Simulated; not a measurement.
# What MnS (Browneite, F-43m) distorts into

Aim: this structure of MnS (Browneite, F-43m) is to be tested for unstable modes, and one is followed downhill.

Method: DFT PBEsol, scalar-relativistic, plane waves, PAW; PAW set soft_1.

## (1) The structure

The structure is cubic, space group F-43m (No. 216). The conventional cell has a = 4.911 Å, b = 4.911 Å, c = 4.911 Å, α = 90.00°, β = 90.00°, γ = 90.00°. Nearest to Mn lie 4 S at 2.13 Å. Nearest to S lie 4 Mn at 2.13 Å. Farther neighbours and most contacts between anions are not listed.

## (2) Response at finite wavevector

The cell comes from relaxations at this level that are not shown. Stability and thermal properties need the whole zone. Linear response on a 4×4×4 q mesh gives force constants as far as a supercell of that size would.

File input.yaml:

```yaml
crystal:
  lattice:
    - [0.0, 2.4556801444, 2.4556801444]
    - [2.4556801444, 0.0, 2.4556801444]
    - [2.4556801444, 2.4556801444, 0.0]
  atoms:
    - { symbol: Mn, position: [0.0, 0.0, 0.0] }
    - { symbol: S, position: [0.25, 0.25, 0.25] }
kpoints:
  mp_grid: { grid: [16, 16, 16] }
hamiltonian:
  xc: pbesol
  pseudopotentials: { kind: paw, paw: { folder: soft_1 }, xc_functional: pbe }
scf:
  occupations: { method: methfessel_paxton, width: 0.2 }
output:
  eigenvalues: true
phonons:
  method: dfpt
  qmesh: [4, 4, 4]
  temperatures: { t_max: 1000, t_step: 50 }
  qpath:
    path:
      - [[0.0, 0.0, 0.0], [-0.5, -0.5, 0.0], [-0.375, -0.375, 0.25]]
      - [[-0.375, 0.0, 0.375], [0.0, 0.0, 0.0], [0.0, 0.0, 0.5], [-0.5, -0.25, 0.25], [-0.5, -0.5, 0.0]]
    npoints: 10
```

Launch:

```bash
$ dft run input.yaml --threads 4 --pin off --max-ram 10240MiB --backend cpu --events-out ev --progress --plain --runs-dir out
```

Numbers of over 12 decimals in the logs are rounded to 6 here.

The log of the run:

```text
Engine: dft, aarch64-unknown-linux-gnu
Pseudopotentials: kind: paw
Pseudopotential: Mn, paw, valence charge 15, recommended cutoff 420 eV (normal), soft_1/Mn.paw
Pseudopotential: S, paw, valence charge 6, recommended cutoff 420 eV (normal), soft_1/S.paw
Functional definition: PBEsol
  exchange = pbesol_x
  correlation = pbesol_c
Crystal: 2 atoms, lattice volume = 29.617 Å³
Basis set: ecut = 420 eV, 561 PW (Γ), exchange–correlation on 48×48×48 points (8 copies of the dense FFT grid, shifted against one another)
Bands: 15, of which v1, the nominal top of the filled ones, is band 11 counted from 1 (10 counted from 0)
Symmetry: 24 space group operations
k-points: 145 of 4096 (time reversal used)
Non-local potential: Mn, projectors of the file, l = 0: 3, l = 1: 2, l = 2: 3, l = 3: 1
Non-local potential: S, projectors of the file, l = 0: 2, l = 1: 2, l = 2: 1
PAW form: soft (Blöchl's): semilocal exchange-correlation on the pseudo side does not see the compensation charge
PAW frozen core: Mn, regenerated for the run's functional, and the local potential with it (the file was generated under x = pbe(κ = 0.804, μ = 0.219515), c = pbe(β = 0.066725))
PAW frozen core: S, regenerated for the run's functional, and the local potential with it (the file was generated under x = pbe(κ = 0.804, μ = 0.219515), c = pbe(β = 0.066725))
PAW one-centre angular grid: Mn, 590 points (default); XC on 64 Gauss nodes
PAW one-centre angular grid: S, 110 points (default); XC on 64 Gauss nodes
Initial density: superposition of atomic densities (chi_scale 0.1, normalization cell, long waves kept (reshape's long-wave potential 0.00 eV rms))
Initial wavefunctions: pseudopotential atomic-orbital guess
Functional: x = pbesol(κ = 0.804, μ = 0.123457), c = pbesol(β = 0.046)
SCF iter   1: F=—  HF=-4756.072609 eV  |F-HF|=—  |Δ(HF+E_count)|=         —  Δρ=2.01e-1  dr2=1.28e1  ethr=3.10e-3  ⟨swp⟩=5.9  Hψ=12478  notcnv=0
preconditioner: auto → Kerker (q_TF=auto, 2.576 Å⁻¹)  [metal: Δε(μ)=0.067 eV  Ē_g=8.807 eV  σ=0.200 eV  W_gap=0.27  n_scr=14 (ndim 8)  ℏωp=24.6 eV  f_vac=0.000  D(μ)=1.17/eV (n_scr^D=14)]
SCF iter   2: F=—  HF=-4754.936496 eV  |F-HF|=—  |Δ(HF+E_count)|=    1.14e0  S|Δr|=    0.00e0  Δρ=9.97e-2  dr2=3.60e0  ethr=3.10e-3  ⟨swp⟩=2.2  Hψ=4550  notcnv=0  defer=37
SCF iter   3: F=—  HF=-4754.371801 eV  |F-HF|=—  |Δ(HF+E_count)|=   5.65e-1  S|Δr|=    0.00e0  Δρ=2.18e-2  dr2=1.99e-1  ethr=3.10e-3  ⟨swp⟩=2.3  Hψ=3515  notcnv=0  defer=37
SCF iter   4: F=—  HF=-4754.350580 eV  |F-HF|=—  |Δ(HF+E_count)|=   2.12e-2  S|Δr|=    0.00e0  Δρ=4.75e-3  dr2=6.34e-3  ethr=9.49e-4  ⟨swp⟩=1.1  Hψ=3283  notcnv=0  defer=32
SCF iter   5: F=—  HF=-4754.352305 eV  |F-HF|=—  |Δ(HF+E_count)|=   1.73e-3  S|Δr|=    0.00e0  Δρ=1.34e-3  dr2=4.41e-4  ethr=3.02e-5  ⟨swp⟩=2.5  Hψ=2972  notcnv=0  defer=32
SCF iter   6: F=—  HF=-4754.352414 eV  |F-HF|=—  |Δ(HF+E_count)|=   1.10e-4  S|Δr|=    0.00e0  Δρ=3.38e-4  dr2=3.68e-5  ethr=2.10e-6  ⟨swp⟩=2.4  Hψ=3712  notcnv=0  defer=32
SCF iter   7: F=—  HF=-4754.352424 eV  |F-HF|=—  |Δ(HF+E_count)|=   9.95e-6  S|Δr|=    0.00e0  Δρ=7.12e-5  dr2=1.71e-6  ethr=1.75e-7  ⟨swp⟩=2.8  Hψ=3191  notcnv=0  defer=32
SCF iter   8: F=—  HF=-4754.352423 eV  |F-HF|=—  |Δ(HF+E_count)|=   9.42e-7  S|Δr|=    0.00e0  Δρ=2.30e-5  dr2=1.88e-7  ethr=8.15e-9  ⟨swp⟩=2.6  Hψ=2976  notcnv=0  defer=32
SCF iter   9: F=—  HF=-4754.352423 eV  |F-HF|=—  |Δ(HF+E_count)|=   4.02e-8  S|Δr|=    0.00e0  Δρ=6.37e-6  dr2=1.51e-8  ethr=8.94e-10  ⟨swp⟩=2.2  Hψ=3001  notcnv=0  defer=32
SCF iter  10: F=—  HF=-4754.352423 eV  |F-HF|=—  |Δ(HF+E_count)|=  7.64e-11  S|Δr|=    0.00e0  Δρ=1.33e-6  dr2=5.31e-10  ethr=7.17e-11  ⟨swp⟩=1.5  Hψ=2482  notcnv=0  defer=32
SCF iter  11: F=—  HF=-4754.352423 eV  |F-HF|=—  |Δ(HF+E_count)|=  1.91e-11  S|Δr|=    0.00e0  Δρ=2.33e-7  dr2=1.03e-11  ethr=2.53e-12  ⟨swp⟩=2.3  Hψ=3040  notcnv=0  defer=32
SCF iter  12: F=-4754.352423 eV  HF=-4754.352423 eV  |F-HF|=0.00e0  |Δ(HF+E_count)|=  3.64e-12  S|Δr|=    0.00e0  Δρ=3.62e-8  dr2=1.96e-13  ethr=1.00e-12  ⟨swp⟩=7.3  Hψ=9734  notcnv=0
SCF 1 converged in 12 iterations: F = -4754.352423 eV  dr2 = 1.96e-13
  greatest PAW one-centre occupation: 1.000 electrons in one spin orbital (limit 2), on the Mn atom at site 0 (counted from 0), in its partial waves of l = 0
phonons: the bands overlap, so this run is a metal and interpolates without the dipole-dipole term. If the crystal is really an insulator or semiconductor, its LO-TO splitting is missing
NSCF: frozen V_eff on 145 k-points
NSCF: frozen V_eff on 349 k-points
DFPT response loops at q = (0, 0, 0) (fractional): preconditioner auto → Kerker (q_TF=auto, 2.576 Å⁻¹) (partly filled bands, converged f_vac=0.000); β = 1.00, the filter's whole step (`scf.mixing.beta` (0.50) is not read by the response loops under this deck's `scf.mixing.preconditioner`; to damp them name `kerker` or `kerker_dos`, under which they read `scf.mixing.beta`, and type it under 1.00, their step now; both keys bind the ground state too); Broyden in place of MSR1
NSCF: frozen V_eff on 4352 k-points
DFPT response loops at q = (0, 0, 0.25) (fractional): mixed as the last ones told, above
NSCF: frozen V_eff on 2196 k-points
DFPT response loops at q = (0, 0, -0.5) (fractional): mixed as the last ones told, above
NSCF: frozen V_eff on 2320 k-points
DFPT response loops at q = (0, 0.25, 0.25) (fractional): mixed as the last ones told, above
NSCF: frozen V_eff on 8192 k-points
DFPT response loops at q = (0, 0.25, -0.5) (fractional): mixed as the last ones told, above
NSCF: frozen V_eff on 4352 k-points
DFPT response loops at q = (0, 0.25, -0.25) (fractional): mixed as the last ones told, above
NSCF: frozen V_eff on 1242 k-points
DFPT response loops at q = (0, -0.5, -0.5) (fractional): mixed as the last ones told, above
NSCF: frozen V_eff on 2320 k-points
DFPT response loops at q = (0.25, -0.5, -0.25) (fractional): mixed as the last ones told, above
SCF converged after 12 iterations
Stability not checked: this state was not tested for a lower state beside it, because cold or Methfessel-Paxton smearing, or corrected tetrahedra, fill the levels in a way that the test cannot read (fill_not_monotonic; see scf.lower_state_search)
Free energy (F): -4754.352423 eV
Harris-Foulkes:  -4754.352423 eV  (|F-HF|=0.00e0)
Internal energy: -4754.348117 eV  (E = F + TS)
E sigma→0 (E₀):  -4754.351347 eV
Entropy (-TS):   -0.004306 eV (-2.153 meV/atom)
Fermi energy:    11.857010 eV
--- Per-component energies (eV) ---
  E_band       = -255.684606
  E_kinetic    = 432.055790
  E_local      = -2657.045720  (includes V_loc(G=0)·N_el)
  E_nonlocal   = 496.482791
  E_hartree    = 1029.804393
  E_xc         = -198.462436
  E_vxc        = -224.552912  (∫ρ·V_xc dr)
  E_paw        = -1891.575525  (= ΣΔE_a)
  E_vpaw       = -362.233440  (= ΣTr[D̂ρ^β])
  E_aug_tail   = 0.000096  (compensation charges beyond the density's cutoff)
  E_ewald      = -1965.839106
  E_core_change = 0.231600  (= ΣΔE_core)
  E_smearing   = -0.004306  (= −TS)
  E_closure    = -0.000000  (closes the sum)
  Σ components = -4754.352423   (vs F -4754.352423, Δ=0.00e0)
--- Band table (eV; the first three rows and the last of 145) ---
  k-point 0: bands = [... 7 lower, 7.1115, 11.1113, 11.1113, 15.6945, 15.7330, 15.7330, 15.7330, 19.7449]
  k-point 1: bands = [... 7 lower, 7.1265, 11.0977, 11.0977, 15.2865, 15.6752, 15.6752, 16.0841, 19.7357]
  k-point 2: bands = [... 7 lower, 7.1683, 11.0668, 11.0668, 14.6897, 15.5102, 15.5102, 16.5334, 19.7150]
  k-point 144: bands = [... 7 lower, 7.6638, 9.9686, 10.9011, 11.8083, 12.4054, 13.3025, 19.0236, 21.2085]
--- Phonons (Γ-DFPT): 2 representative perturbations + reference (Σ response iterations 6) ---
  ASR residual: 1.604e-5 → 0.000e0 eV/Å²; symmetrization residual: 1.791e-6 eV/Å²
  ASR residual per site (eV/Å²): 1.60e-5 9.41e-8
  Γ frequencies (cm⁻¹): 0.00 0.00 0.00 450.38 450.38 450.38
--- Phonons (arbitrary-q DFPT): 8 irreducible q on the 4×4×4 mesh ---
  q = [0.0000, 0.0000, 0.0000] (star 1, of the zone-centre solve; hermiticity 2.37e-7, symmetrization 4.17e-13): -0.00 0.00 0.00 450.38 450.38 450.38
  q = [0.0000, 0.0000, 0.2500] (star 8, 2 solved perturbations on 2176 of 4096 k-point pairs; hermiticity 3.01e-7, symmetrization 9.08e-11): 13.28 13.28 132.22 392.14 440.19 440.19
  q = [0.0000, 0.0000, -0.5000] (star 4, 2 solved perturbations on 1098 of 4096 k-point pairs; hermiticity 1.02e-4, symmetrization 2.09e-5): 65.32 65.32 197.93 407.85 438.98 438.98
  q = [0.0000, 0.2500, 0.2500] (star 6, 4 solved perturbations in 3616 linear systems a pass and spin channel, the states on 1160 of 4096 k-point pairs; hermiticity 1.85e-7, symmetrization 2.03e-9): 36.55 36.55 164.51 415.83 416.20 416.20
  q = [0.0000, 0.2500, -0.5000] (star 24, 4 solved perturbations in 12544 linear systems a pass and spin channel, the states on 4096 of 4096 k-point pairs; hermiticity 1.37e-7, symmetrization 3.13e-8): -64.87 33.74 232.33 386.48 419.80 425.37
  q = [0.0000, 0.2500, -0.2500] (star 12, 4 solved perturbations in 6672 linear systems a pass and spin channel, the states on 2176 of 4096 k-point pairs; hermiticity 2.63e-5, symmetrization 3.55e-6): -83.70 45.20 222.20 386.47 427.47 432.16
  q = [0.0000, -0.5000, -0.5000] (star 3, 4 solved perturbations in 1940 linear systems a pass and spin channel, the states on 621 of 4096 k-point pairs; hermiticity 2.47e-7, symmetrization 9.45e-8): 54.39 54.39 232.45 374.99 423.93 423.93
  q = [0.2500, -0.5000, -0.2500] (star 6, 4 solved perturbations in 3498 linear systems a pass and spin channel, the states on 1160 of 4096 k-point pairs; hermiticity 2.36e-5, symmetrization 3.79e-6): -96.51 -81.63 268.07 366.45 421.17 422.97
  sum rule: each row above includes the acoustic sum rule's correction from the zone centre's row sums; it moved no ω² by more than (0.28 cm⁻¹)²
  mesh force constants: q→R imaginary residual 2.81e-18; ASR residual 1.604e-5 → 0.000e0 eV/Å²; symmetrization residual 1.066e-14 eV/Å²
  interpolated dispersion: 62 rows × 6 modes
  density of states and harmonic sums: on the 24×24×24 q-mesh, interpolated from the force constants of a 4×4×4 supercell (no non-analytic term)
  largest difference from the sums on the solved wave vectors: F 1.09e-1 eV, S 1.41e-4 and C_V 3.25e-5 eV/K
  zero-point energy: 0.092201 eV/cell   skipped modes (ω ≤ 0): 467, of them read as no rigid motion or as one in doubt: 464 (1.174e0 modes/cell left out, lowest -97.01 cm⁻¹)   left out of the sums: 1.96e-1 of the cell's modes: C_V's classical limit lies that fraction below 3 k_B per atom; for a crystal, a wire or a layer, F and S can be off by more, and a phonons.interpolated_qmesh denser along its periods is the remedy for the sampling
```

The job ended after 6 min (4 threads of Arm Neoverse V1, shared host; peak memory 4.2 GiB).

This run has no spin polarisation, although Mn can carry a moment.

This step gave:

| Item | Value |
| --- | --- |
| volume per atom | 14.81 Å³ |
| gap on the k-mesh | 0 eV |
| sum-rule residual before enforcement | 1.60e-5 eV/Å² |
| lowest frequency on the path | -96.86 cm⁻¹ |
| point group | -43m |
| highest frequency on the path or at a solved wavevector | 450.4 cm⁻¹ |
| highest optical mode at the zone centre (no LO-TO term) | 450.4 cm⁻¹ |
| lowest optical zone-centre mode | 450.4 cm⁻¹ |
| lowest mode on the q mesh (acoustic modes at Γ apart) | -96.51 cm⁻¹ |

Frequencies (cm⁻¹) solved at each irreducible wavevector; negative means imaginary. Frequencies by wavevector, by row:

| q in reciprocal lattice units | star | mode 1 | mode 2 | mode 3 | mode 4 | mode 5 | mode 6 |
| --- | --- | --- | --- | --- | --- | --- | --- |
| 0 0 0 | 1 | 0 | 0 | 0 | 450.4 | 450.4 | 450.4 |
| 0 0 0.25 | 8 | 13.3 | 13.3 | 132.2 | 392.1 | 440.2 | 440.2 |
| 0 0 -0.5 | 4 | 65.3 | 65.3 | 197.9 | 407.9 | 439 | 439 |
| 0 0.25 0.25 | 6 | 36.5 | 36.5 | 164.5 | 415.8 | 416.2 | 416.2 |
| 0 0.25 -0.5 | 24 | -64.9 | 33.7 | 232.3 | 386.5 | 419.8 | 425.4 |
| 0 0.25 -0.25 | 12 | -83.7 | 45.2 | 222.2 | 386.5 | 427.5 | 432.2 |
| 0 -0.5 -0.5 | 3 | 54.4 | 54.4 | 232.4 | 375 | 423.9 | 423.9 |
| 0.25 -0.5 -0.25 | 6 | -96.5 | -81.6 | 268.1 | 366.4 | 421.2 | 423 |

Interpolated from a 4×4×4 q mesh. The phonon branches at the labelled points (cm⁻¹):

| point | branch 1 | branch 2 | branch 3 | branch 4 | branch 5 | branch 6 |
| --- | --- | --- | --- | --- | --- | --- |
| Γ | 0 | 0 | 0 | 450 | 450 | 450 |
| halfway | 37 | 37 | 164 | 416 | 416 | 416 |
| X | 54 | 54 | 232 | 375 | 424 | 424 |
| halfway | -45 | 35 | 244 | 373 | 422 | 423 |
| U | -90 | -29 | 255 | 375 | 420 | 423 |
| jump to K | -90 | -29 | 255 | 375 | 420 | 423 |
| halfway | -68 | 38 | 179 | 387 | 427 | 442 |
| Γ | 0 | 0 | 0 | 450 | 450 | 450 |
| halfway | 13 | 13 | 132 | 392 | 440 | 440 |
| L | 65 | 65 | 198 | 408 | 439 | 439 |
| halfway | -71 | 26 | 237 | 390 | 424 | 428 |
| W | -96 | -82 | 268 | 366 | 421 | 423 |
| halfway | -56 | -55 | 253 | 370 | 422 | 422 |
| X | 54 | 54 | 232 | 375 | 424 | 424 |

The phonon branches as a text plot (rows in cm⁻¹):

```
    439 |****                **************************
    416 |    ******************** **      *     ***   ***********
    393 |        ***        ******         *****   *****
    371 |           ********                            *********
    348 |
    325 |
    302 |
    279 |                                                 *
    257 |               ****                           *** ****
    234 |           ****    ***                      **        **
    211 |        ***           *                  ***
    188 |       *               *              ***
    165 |      *                              *
    143 |    **                  *          **
    120 |   *                     **       *
     97 |                                 *
     74 |  *                        *           ***
     51 |       *******      ***         *    **  ****         **
     29 | *    *       *    *   **   *  *    *        *        *
      6 |*              *             **    *
    -17 | ** **          * *      ****  ****        *
    -40 |   *          *  *       ***                  *      *
    -63 |               *       **                   ** *   **
    -85 |                *******                       ******
         Γ           X  U|K            Γ         L        W     X
```

Symmetry leaves 8 wavevectors to solve. The lowest mode among them, the acoustic zeros apart, lies at q = (0.25, -0.5, -0.25) and is imaginary, 96.5i cm⁻¹, so the energy falls along it.

## (3) The mode frozen in, largest atomic shift 0 Å

The mode followed lies at q = (0.25, -0.5, -0.25) with frequency 96.5i cm⁻¹, the softest among the wavevectors solved. At small amplitude the distorted cell has space group no. 121 by a symmetry search on the positions. The undistorted cell that holds it gives the zero of energy on the same k mesh.

System of this step: MnS. The structure is cubic, space group F-43m (No. 216). Conventional cell: a = 4.911 Å, b = 4.911 Å, c = 4.911 Å, α = 90.00°, β = 90.00°, γ = 90.00°. Nearest to Mn lie 4 S at 2.13 Å. Nearest to S lie 4 Mn at 2.13 Å. Farther neighbours and most contacts between anions are not listed.

input.yaml, the sections that differ from step 2:

```yaml
crystal:
  lattice:
    - [0.0, 0.0, -4.9113602888]
    - [4.9113602888, 0.0, 0.0]
    - [2.4556801444, -4.9113602888, -2.4556801444]
  atoms:
    - { symbol: Mn, position: [0.75, 0.25, 0.5] }
    - { symbol: Mn, position: [0.25, 0.75, 0.5] }
    - { symbol: Mn, position: [0.5, 0.5, 0.0] }
    - { symbol: Mn, position: [0.0, 0.0, 0.0] }
    - { symbol: S, position: [0.625, 0.625, 0.25] }
    - { symbol: S, position: [0.125, 0.125, 0.25] }
    - { symbol: S, position: [0.375, 0.875, 0.75] }
    - { symbol: S, position: [0.875, 0.375, 0.75] }
kpoints:
  mp_grid: { grid: [8, 8, 8] }
output:
  forces: true
  stress: true
  eigenvalues: true
# hamiltonian, scf: as in step 2
# phonons: removed
```

The log of the run:

```text
[...]
Crystal: 8 atoms, lattice volume = 118.469 Å³
Basis set: ecut = 420 eV, 2357 PW (Γ), exchange–correlation on 72×72×90 points (8 copies of the dense FFT grid, shifted against one another)
Bands: 51, of which v1, the nominal top of the filled ones, is band 42 counted from 1 (41 counted from 0)
Symmetry: 32 space group operations
[...]
k-points: 59 of 512 (time reversal used)
[...]
k-point 0: bands = [... 38 lower, 11.1105, 11.7156, 11.8073, 11.8073, 11.8164, 12.1379, 12.1379, 12.4048, ... 5 higher]
  k-point 1: bands = [... 38 lower, 11.1354, 11.7873, 11.8050, 11.8050, 11.9672, 12.2599, 12.2599, 12.3703, ... 5 higher]
  k-point 2: bands = [... 38 lower, 11.2071, 11.7057, 11.7995, 11.7995, 12.2809, 12.2809, 12.6037, 12.6037, ... 5 higher]
  k-point 58: bands = [... 38 lower, 11.2686, 11.2686, 11.7336, 11.7336, 11.7336, 11.7336, 13.4409, 13.4409, ... 5 higher]
[key lines of the parts left out:]
SCF converged after 10 iterations
Free energy (F): -19017.409909 eV
Fermi energy:    11.855766 eV
P = ⅓ Tr σ = -0.0043 GPa (-0.043 kbar)
```

It took 13 s on 4 threads; peak memory 0.57 GiB; 50 s of CPU time.

Numbers from this step:

* pressure: -0.004257 GPa
* energy from the undistorted cell: 0 meV/atom

The run ends at a pressure of 0.00 GPa.

## (4) The mode frozen in, largest atomic shift 0.14 Å

The atoms are moved along the unstable eigenvector, the largest shift by 0.14 Å, with the cell fixed.

input.yaml, the sections that differ from step 3:

```yaml
crystal:
  lattice:
    - [0.0, 0.0, -4.9113602888]
    - [4.9113602888, 0.0, 0.0]
    - [2.4556801444, -4.9113602888, -2.4556801444]
  atoms:
    - { symbol: Mn, position: [0.7357473295, 0.2357473295, 0.528505341] }
    - { symbol: Mn, position: [0.2642526705, 0.7642526705, 0.471494659] }
    - { symbol: Mn, position: [0.5, 0.5, 0.0] }
    - { symbol: Mn, position: [0.0, 0.0, 0.0] }
    - { symbol: S, position: [0.6411987733, 0.6088012267, 0.25] }
    - { symbol: S, position: [0.1088012267, 0.1411987733, 0.25] }
    - { symbol: S, position: [0.3588012267, 0.8588012267, 0.75] }
    - { symbol: S, position: [0.8911987733, 0.3911987733, 0.75] }
output:
  forces: true
  stress: true
  eigenvalues: true
  write_density: true
  write_potential: true
  elf: true
  volumetric_format: npy
# kpoints, hamiltonian, scf: as in step 3
```

The log of the run:

```text
[...]
Crystal: 8 atoms, lattice volume = 118.469 Å³
Basis set: ecut = 420 eV, 2357 PW (Γ), exchange–correlation on 72×72×90 points (8 copies of the dense FFT grid, shifted against one another)
Bands: 51, of which v1, the nominal top of the filled ones, is band 42 counted from 1 (41 counted from 0)
Symmetry: 8 space group operations
[...]
k-points: 59 of 512 (time reversal used)
[...]
k-point 0: bands = [... 38 lower, 11.2042, 11.6428, 11.7391, 11.8157, 11.9117, 12.1445, 12.1445, 12.3821, ... 5 higher]
  k-point 1: bands = [... 38 lower, 11.1642, 11.7255, 11.7853, 11.8875, 11.8965, 12.2209, 12.2209, 12.3939, ... 5 higher]
  k-point 2: bands = [... 38 lower, 11.2195, 11.6824, 11.7965, 11.8649, 12.2023, 12.2023, 12.3738, 12.6673, ... 5 higher]
  k-point 58: bands = [... 38 lower, 11.3059, 11.3570, 11.6398, 11.6537, 11.7777, 11.7777, 13.3198, 13.3198, ... 5 higher]
[key lines of the parts left out:]
SCF converged after 10 iterations
Free energy (F): -19017.427436 eV
Fermi energy:    11.871525 eV
P = ⅓ Tr σ = -1.1474 GPa (-11.474 kbar)
```

Wall time 15 s (4 threads); peak memory 0.58 GiB.

Numbers from this step:

* pressure: -1.147 GPa
* energy from the undistorted cell: -2.949 meV/atom

The energy, extrapolated to zero smearing, is -2.95 meV/atom against the undistorted cell.

The run ends at a pressure of -1.15 GPa, with forces up to 0.17 eV/Å.

[end of part 1 of 3]

[Logs are printed without paths, hosts, clocks, repeated set-up lines and the standing remarks that a program may print on its own settings, such as how far it seeks lower states.]

[Hosts, paths, dates, database ids (printed as entryN), source tags and the programs' standing remarks are cut or masked in the printed files.]
